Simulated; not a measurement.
# Al2O3 (R-3c): Ba_Al, q = 0, part 2 of 2

Wanted: the geometry of Ba_Al at charge 0 in Al2O3 (R-3c), and the states that it brings. We take a cell of 80 host atoms with 1 Al taken out and 1 Ba put in.

Plane-wave PAW DFT, PBEsol; relaxation and single points of a defect supercell.

So far: Starting point; Relaxing the atoms, PBEsol.

### 3. Levels and charges at this geometry

Level of this step: plane-wave PAW DFT, PBEsol; single point of a neutral defect supercell on the structure relaxed with PBEsol; PAW set soft_1.

Defect states can disperse in a cell of this size, so the energy is taken again at a 2×2×2 shifted mesh, on the relaxed structure. This run also reports how far each state near the gap is spread, and the spin density at the nuclei.

The sampling is now a 2×2×2 shifted mesh.

Input file q0_M1.point/input.yaml:

```yaml
crystal:
  checkpoint: "../q0_M1.relax.run"
  host: checkpoint
basis:
  ecutwfc: 420
  xc_grid: 2
hamiltonian:
  xc: pbesol
  pseudopotentials: { kind: paw, paw: { folder: soft_1 }, xc_functional: pbe }
kpoints:
  mp_grid: { grid: [2, 2, 2], shift: [0.5, 0.5, 0.5] }
magnetization:
  spin_polarized: true
  initial_magnetization: 1
  spin_locking: { lock_magnetization: hard }
scf:
  occupations: { method: fermi_dirac, width: 0.01 }
  max_iter: 100
output:
  forces: true
  eigenvalues: true
  charged_corrections:
    epsilon: [3.29, 3.29, 3.26]
    static_epsilon: [9.66, 9.66, 11.75]
    defect_position: [0.426023, 0.426023, 0.426023]
  eigenstates: { localisation: true }
  populations: true
  efg: {}
checkpoint:
  read: "../q0_M1.relax.run"
  write: "../q0_M1.point.run"
  compress: false
  write_wavefunctions: false
  write_every: 100000
```

Command:

```bash
dft run input.yaml --threads 4 --pin off --max-ram 7536MiB --backend cpu --events-out ev --progress --plain --runs-dir out
```

Numbers of over 12 decimals in the logs are rounded to 6 here.

What it wrote:

```text
[...]
crystal.checkpoint: the structure is that of <dir>, a `relax` run, at its step 12: its result, under pbesol at a charge of 0 e; 80 atoms read, 0 with a starting moment; crystal.structure_sha256 for this input is
Ba: output.efg is read without spin–orbit coupling, which moves field gradients at and beside such atoms by some per cent and up to a factor of two; PAW files take it under magnetization.noncollinear and magnetization.spin_orbit
[...]
Crystal: 80 atoms, lattice volume = 684.717 Å³
Basis set: ecut = 420 eV, 13355 PW (Γ), exchange–correlation on 144×144×144 points (8 copies of the dense FFT grid, shifted against one another)
Bands: 276, of which v1, the nominal top of the filled ones, is band 196 counted from 1 (195 counted from 0)
Symmetry: 1 space group operations
[...]
k-points: 4 of 8 (time reversal used)
[...]
Starting moments: Σ|m| = 1 μB on 80 of 80 sites; this step starts from the density that it was given
[...]
SCF iter  13: F=-49160.950405 eV  HF=-49160.950405 eV  |F-HF|=1.14e-9  |Δ(HF+E_count)|=  2.26e-10  Δρ=3.95e-7 (↑6.47e-8 ↓3.95e-7)  dr2=1.44e-9  dr2_m=2.14e-10  M=1.000 μB ∫|m|=1.071 μB  ethr=1.31e-12  ⟨swp⟩=1.8  Hψ=2256  notcnv=0
SCF 1 converged in 13 iterations: F = -49160.950405 eV  dr2 = 1.44e-9
[...]
SCF converged after 13 iterations
Stability checked in part: among states of this total moment the steps that led to this state did not find it unstable. No probe was made; neither looks for a lower state of another moment (fixed_total_moment; see scf.lower_state_search)
Magnetization: 1.0000 μB (196.0000 up, 195.0000 down)
Absolute magnetization: 1.0712 μB (∫|ρ↑−ρ↓|, with the PAW one-centre terms)
[...]
Per-site moments (μB) at R_I (Å): [(-0.000254375, 0.782598), (0.082642, 0.892693), (1.7036575065787535e-5, 0.765963), [... 77 left out ...]
Free energy (F): -49160.950405 eV
[...]
Internal energy: -49160.947012 eV  (E = F + TS)
E sigma→0 (E₀):  -49160.948708 eV
Entropy (-TS):   -0.003393 eV (-0.042 meV/atom)
Fermi energy:    8.947934 (↑ 11.559567, ↓ 8.947934) eV
[...]
--- Forces (eV/Å), atoms counted from 1 ---
  atom   1  Al     0.01048198     0.02075932    -0.00316032
  atom   2  Ba     0.15224873     0.20769854    -0.01135958
  [... 15 atoms left out ...]
  atom  18  O     -0.01140013     0.02001753     0.01548623
  [... 1 atom left out ...]
  atom  20  O      0.07510796     0.11595597     0.03024329
  [... 4 atoms left out ...]
  atom  25  O      0.02496789     0.00440367     0.01796424
  atom  26  O     -0.06845239     0.03185478    -0.03555107
  [... 20 atoms left out ...]
  atom  47  O      0.00963081    -0.01450835    -0.02447438
  [... 1 atom left out ...]
  atom  49  O     -0.01916099    -0.12481727    -0.02768342
  [... 3 atoms left out ...]
  atom  53  Al     0.03239002    -0.02946836     0.02050811
  [... 9 atoms left out ...]
  atom  63  Al     0.05838967    -0.01252309    -0.06139126
  [... 17 atoms left out ...]
  max |Σ_I F_I| component: 2.10e-5 eV/Å
--- PAW observables at the nuclei: V_zz in 10²¹ V/m², potentials from the cell's mean, atoms counted from 1 ---
  atom   1  Al V_zz =    +0.424384   η = 0.1490   by run symmetry: allowed
            electrostatic potential = -1232.348401 V   contact ρ = 10081.509973 e/Å³   contact ρ_s (e/Å³): all electrons -0.011848, valence -0.012037
  atom   2  Ba V_zz =   +27.607220   η = 0.4000   by run symmetry: allowed
[...]
atom  18  O  V_zz =    -5.026608   η = 0.7311   by run symmetry: allowed
[...]
atom  20  O  V_zz =    -3.127567   η = 0.5813   by run symmetry: allowed
[...]
atom  25  O  V_zz =    -4.846971   η = 0.7367   by run symmetry: allowed
[...]
atom  26  O  V_zz =    -3.741385   η = 0.9922   by run symmetry: allowed
[...]
atom  47  O  V_zz =    -4.066443   η = 0.7650   by run symmetry: allowed
[...]
atom  49  O  V_zz =    -3.750859   η = 0.9177   by run symmetry: allowed
[...]
atom  53  Al V_zz =    +0.892903   η = 0.8496   by run symmetry: allowed
[...]
atom  63  Al V_zz =    -0.838216   η = 0.9931   by run symmetry: allowed
[...]
--- Band table (eV; the first three rows and the last of 8) ---
[...]
[... further k-points left out ...]
--- Löwdin populations: 80 sites ---
  site symbol       q [e]    m [muB]
     0     Al      1.7992    -0.0013
     1     Ba      7.7575     0.1170
  [... 15 atoms left out ...]
    17      O      6.8338     0.0192
  [... 1 atom left out ...]
    19      O      6.7598     0.2934
  [... 4 atoms left out ...]
    24      O      6.8308     0.0239
    25      O      6.8491     0.1126
  [... 20 atoms left out ...]
    46      O      6.8172     0.0512
  [... 1 atom left out ...]
    48      O      6.8328     0.1390
  [... 3 atoms left out ...]
    52     Al      1.7924    -0.0026
  [... 9 atoms left out ...]
    62     Al      1.7866    -0.0029
  [... 17 atoms left out ...]
  spilling = 0.008491 (of n_electrons = 391.000000)
```

Run time: 2.6 min. Hardware: 4 threads of Arm Neoverse V2, shared host; peak memory 4 GiB.

Under PBEsol at a 2×2×2 shifted mesh the largest force component on this structure is 0.21 eV/Å, so it isn't at rest in these settings.

From eigenstates.tsv, first k-point; energies on the run's zero. The participation number counts the atoms that a state is spread over, of 80; bands count from 0.

```csv
spin,band,energy (eV),occupation,participation,largest share on,share
down,189,7.759,1.00,45.8,O66,0.04
down,190,7.815,1.00,15.0,O26,0.16
down,191,7.936,1.00,26.0,O18,0.10
down,192,7.987,1.00,16.3,O47,0.16
down,193,8.180,1.00,8.8,O18,0.19
down,194,8.944,0.59,7.7,O26,0.22
down,195,9.213,0.00,7.1,O20,0.29
down,196,14.341,0.00,77.3,O57,0.02
down,197,15.771,0.00,75.0,O16,0.03
down,198,16.313,0.00,25.2,Ba2,0.16
down,199,16.460,0.00,17.2,Ba2,0.20
up,190,7.747,1.00,44.0,O40,0.05
up,191,7.891,1.00,32.2,O47,0.08
up,192,7.923,1.00,20.6,O47,0.11
up,193,8.128,1.00,9.0,O18,0.20
up,194,8.741,1.00,8.4,O49,0.23
up,195,8.787,1.00,9.4,O20,0.21
up,196,14.332,0.00,77.3,O57,0.02
up,197,15.759,0.00,74.6,O16,0.03
up,198,16.292,0.00,23.4,Ba2,0.16
up,199,16.423,0.00,16.2,Ba2,0.21
up,200,16.471,0.00,17.1,Ba2,0.20
```

Löwdin populations of the atoms near the centre, and their excess over far atoms of the same element, which can also hold differences between inequivalent host sites (the log counts sites from 0):

```csv
atom,distance from the centre (Å),electrons,excess
Ba2,0.59,7.758,-
O47,2.09,6.817,0.042
O25,2.13,6.831,0.056
O18,2.14,6.834,0.059
O26,2.30,6.849,0.074
O49,2.32,6.833,0.058
O20,2.39,6.760,-0.015
Al1,2.55,1.799,0.057
```

The largest moments in the atoms' spheres: O20 0.25, O49 0.11, O76 0.10, O26 0.09, Ba2 0.08, O80 0.05 μB.

Isotropic hyperfine couplings from the contact spin densities (Fermi contact term with core polarisation, no dipolar part), the largest:

```csv
atom,isotope,distance from the centre (Å),contact spin density (e/Å³),A (MHz)
Ba2,137Ba,0.59,-0.330,-24.5
O20,17O,2.39,0.134,-12.0
O76,17O,4.27,0.134,-12.0
Al34,27Al,3.59,-0.0524,-9.1
O47,17O,2.09,0.0729,-6.5
Al33,27Al,2.90,-0.0352,-6.1
O80,17O,4.28,0.0662,-5.9
O49,17O,2.32,0.0606,-5.4
Al11,27Al,3.37,-0.0314,-5.4
Al71,27Al,5.76,-0.0282,-4.9
```

From the caveats of place-levels on the PBEsol run of this state at a 2×2×2 shifted mesh, each cut to its opening words:

- charge 0 (1 μB): its alignment with the host at atomic sites is doubtful: the mean over the far sites moves by -0.1202 eV from their farther parts to their nearer, more than [...]
- charge 0 (1 μB): its displacements don't fall off away from the defect: farther atoms stand 0.026 Å off the host's places

### 4. Outcome

```json
{"charge": "0", "total moment": "1.00 μB, locked in the input", "energy gained in the first finished relaxation of this state as set up": "15.41 eV, from the randomly displaced start", "largest displacement from the ideal sites": "0.59 Å", "neighbours of Ba2": "O 2.16, O 2.21, O 2.21, O 2.53, O 2.54, O 2.57 Å", "move of Ba2 off its site": "0.59 Å", "states at the filling edge": "filled in part", "largest moment in an atom's sphere": "0.25 μB on O20"}
```

What this shows: At charge 0 the cell relaxes by 15.41 eV from its start (a figure that depends in part on that start) in its first finished relaxation; after the last one (PBEsol) atoms stand up to 0.59 Å from the ideal sites. place-levels (PBEsol) holds charge 0 at 1 μB, and puts (+1/0) at 0.73 eV and (0/−1) at 1.46 eV above the valence top, with a gap of 6.04 eV. The energy fell by 15.413 eV from the randomly displaced start; against the sites as typed, Ba2 ends farthest off, by 0.59 Å, once the mean shift is taken out. Under PBEsol at a 2×2×2 shifted mesh, some levels at the filling edge are filled in part, under a smearing of 0.01 eV. What this leaves open: PBEsol makes the gap too small and tends to spread out bound carriers; spin–orbit coupling, which can matter with heavy atoms, is left out; force components of up to 0.21 eV/Å remain in a run at the final settings.

[Logs are printed without paths, hosts, clocks, repeated set-up lines and the standing remarks that a program may print on its own settings, such as how far it seeks lower states.]

[Hosts, paths, dates, database ids (printed as entryN), source tags and the programs' standing remarks are cut or masked in the printed files.]

[A defect's name tells the site on which it was built; relaxed atoms can leave that site.]

[For some hosts the program warned that the k-mesh of the response run may be too coarse for force constants and the static dielectric constant; such warnings are not shown here.]
